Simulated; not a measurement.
# Which sheets distort? 8 supercells, from T-MoS2 to T-HfTe2

Dichalcogenide sheets were put in supercells, rattled and relaxed. In which does a periodic distortion survive, and what happens at the Fermi level?

All values are computed with an electronic-structure code, plane waves, no spin–orbit coupling or Hubbard term, on typed lattices. The plain cell wasn't relaxed and has another k-mesh, so the two DOS columns compare only roughly.

| sheet | units in the cell | functional | largest move off the lattice (Å) | DOS at E_F, plain (states/eV a unit) | DOS at E_F, supercell (states/eV a unit) | gap by band count (eV) |
| --- | --- | --- | --- | --- | --- | --- |
| T-MoS2 | 3 | PBEsol | 0.29 | 1.18 | 0.00 | 0.80 |
| T-CrSe2 | 2 | PBE | 0.17 | 2.23 | 1.18 | - |
| T-TiS2 | 2 | PBE | 0.05 | 0.41 | 0.00 | 0.07 |
| T-VSe2 | 2 | LDA | 0.00 | 1.73 | 2.04 | - |
| T-TiS2 | 7 | PBE | 0.00 | 0.41 | 0.00 | 0.05 |
| T-TaSe2 | 4 | PBEsol | 0.00 | 1.49 | 1.87 | - |
| T-NbTe2 | 4 | r²SCAN | 0.00 | 3.53 | 2.36 | - |
| T-HfTe2 | 4 | PBEsol | 0.00 | 0.76 | 0.73 | - |

A distortion of 0.02 Å or more survives in 3 of 8 cells. In 2 of these the DOS at the Fermi level falls by a quarter or more, which is how such a wave gains band energy: states near the Fermi level are pushed below it. T-TiS2 is not counted, since the plain sheet has a gap by band count and its DOS at the Fermi level comes from smearing. A cell can only hold waves whose period fits it, so an undistorted result doesn't rule out another period.

One random start a cell; smearing acts as a temperature and weakens weak waves.

Wall times in the study that this comes from, which may hold more runs than are used here, on shared hosts:

| run | level | formula | atoms | k-mesh | cutoff | hardware | runs | wall time |
| --- | --- | --- | --- | --- | --- | --- | --- | --- |
| SCF, bands and DOS | PBEsol | MoS2; HfTe2 | 3 | 18×18×1 to 24×24×1 | 420 eV | 4 threads of Arm Neoverse V2 | 2 | 4.9 to 9.9 s each |
| relaxation of atoms | PBEsol | MoS2; HfTe2 | 9 to 12 | 6×6×1 to 12×12×1 | 420 eV | 4 threads of Arm Neoverse V2 | 2 | 4.6 min each |
| SCF, states at listed k-points, fields at the nuclei and DOS | PBEsol | MoS2 | 9 | 12×12×1 | 420 eV | 4 threads of Arm Neoverse V2 | 1 | 84 s |
| SCF, bands and DOS | PBE, spin-polarised | CrSe2 | 3 | 18×18×1 | 420 eV | 4 threads of Arm Neoverse V1 | 1 | 20 s |
| relaxation of atoms | PBE, spin-polarised | CrSe2 | 6 | 6×10×1 | 420 eV | 4 threads of Arm Neoverse V1 | 1 | 5.1 min |
| SCF, states at listed k-points, fields at the nuclei and DOS | PBE, spin-polarised | CrSe2 | 6 | 8×12×1 | 420 eV | 4 threads of Arm Neoverse V1 | 1 | 3.3 min |
| SCF, bands and DOS | PBE | TiS2 | 3 | 18×18×1 | 420 eV | 4 threads of Arm Neoverse V2 | 1 | 5.5 s |
| relaxation of atoms | PBE | TiS2 | 6 | 6×12×1 | 420 eV | 4 threads of Arm Neoverse V2 | 1 | 45 s |
| SCF, states at listed k-points, fields at the nuclei and DOS | PBE | TiS2 | 6 | 8×14×1 | 420 eV | 4 threads of Arm Neoverse V2 | 1 | 30 s |
| SCF, bands and DOS | LDA, spin-polarised | VSe2 | 3 | 18×18×1 | 420 eV | 4 threads of Arm Neoverse V2 | 1 | 15 s |
| relaxation of atoms | LDA, spin-polarised | VSe2 | 6 | 8×12×1 | 420 eV | 4 threads of Arm Neoverse V2 | 1 | 3.5 min |
| SCF, states at listed k-points, fields at the nuclei and DOS | LDA, spin-polarised | VSe2 | 6 | 8×14×1 | 420 eV | 4 threads of Arm Neoverse V2 | 1 | 2 min |
| SCF, bands and DOS | PBE | TiS2 | 3 | 18×18×1 | 420 eV | 8 threads of Arm Neoverse V1 | 1 | 3 s |
| relaxation of atoms | PBE | TiS2 | 21 | 6×6×1 | 420 eV | 8 threads of Arm Neoverse V1 | 1 | 3.9 min |
| SCF, states at listed k-points, fields at the nuclei and DOS | PBE | TiS2 | 21 | 6×6×1 | 420 eV | 8 threads of Arm Neoverse V1 | 1 | 3.8 min |
| SCF, bands and DOS | PBEsol | TaSe2 | 3 | 18×18×1 | 420 eV | 8 threads of Arm Neoverse V1 | 1 | 3.7 s |
| relaxation of atoms | PBEsol | TaSe2 | 12 | 6×6×1 | 420 eV | 8 threads of Arm Neoverse V1 | 1 | 1.7 min |
| SCF, states at listed k-points, fields at the nuclei and DOS | PBEsol | TaSe2 | 12 | 12×12×1 | 420 eV | 8 threads of Arm Neoverse V1 | 1 | 3.4 min |
| SCF, bands and DOS | r2SCAN | NbTe2 | 3 | 18×18×1 | 500 eV | 8 threads of Arm Neoverse V1 | 1 | 8.7 s |
| relaxation of atoms | r2SCAN | NbTe2 | 12 | 6×6×1 | 500 eV | 8 threads of Arm Neoverse V1 | 1 | 4.9 min |
| SCF, states at listed k-points, fields at the nuclei and DOS | r2SCAN | NbTe2 | 12 | 6×6×1 | 500 eV | 8 threads of Arm Neoverse V1 | 1 | 1.7 min |
| SCF, states at listed k-points and DOS | PBEsol | HfTe2 | 12 | 6×6×1 | 420 eV | 4 threads of Arm Neoverse V2 | 1 | 5.5 min |
